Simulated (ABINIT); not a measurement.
Planning a run of ABINIT 10.8.3 on BaSnF6 (R-3). The input:

```
acell 3*1.0 Angstrom
rprim 
  3.701286472037 2.136938740979 2.468737320700
  -3.701286472037 2.136938740979 2.468737320700
  0.000000000000 -4.273877481957 2.468737320700
ntypat 3
znucl 56 50 9
natom 8
typat 1 2 3 3 3 3 3 3
xred 
  0.000000000000 0.000000000000 0.000000000000
  0.500000000000 0.500000000000 0.500000000000
  0.270237980000 0.163880790000 0.569378450000
  0.569378450000 0.270237980000 0.163880790000
  0.836119210000 0.430621550000 0.729762020000
  0.430621550000 0.729762020000 0.836119210000
  0.729762020000 0.836119210000 0.430621550000
  0.163880790000 0.569378450000 0.270237980000
pp_dirpath "pseudos"
pseudos "Ba.upf, Sn.upf, F.upf"
ecut 36
ngkpt 2 2 2
nshiftk 1
shiftk 0 0 0
kptopt 1
chksymbreak 0
istwfk *1
occopt 1
irdwfk 1
optdriver 4
nband 121
gwcalctyp 0
ecutsigx 36
symsigma 1
nkptgw 2
kptgw 
  0.5000000000 0.0000000000 0.0000000000
  0.0000000000 0.0000000000 0.0000000000
bdgw 
  32 35
  31 36
ecuteps 4.5
irdscr 1
ppmodel 1
ppmfrq 10 eV
indata_prefix "in"
outdata_prefix "out"
tmpdata_prefix "tmp"
```

```sh
OMP_NUM_THREADS=1 mpirun -n 4 abinit run.abi > log
```

**Question.** How long will it take on 4 MPI ranks of Arm Neoverse V1, shared host, and how much memory?

It took 16 s; on shared hardware allow 7.9 s to 32 s. Peak host memory was 0.91 GiB.

[Paths, hosts, dates, memory and timing lines, banners, echoed tables and standing remarks are left out of the program output.]

[Logs are printed without paths, hosts, clocks, repeated set-up lines and the standing remarks that a program may print on its own settings, such as how far it seeks lower states.]

[Runs of the session that timed out or met a known fault of the program may be left out.]

[Hosts, paths, dates, database ids (printed as entryN), source tags and the programs' standing remarks are cut or masked in the printed files.]

[G0W0 gaps are taken among the corrected bands and points alone; a level outside them can change the order at an edge.]

[Where the unnamed code stands beside ABINIT at settings called matched, ABINIT's density can come from a denser mesh and the files from another edition; pairs whose starting gaps differed by over 0.03 eV were left out, so agreement reads better than it is.]
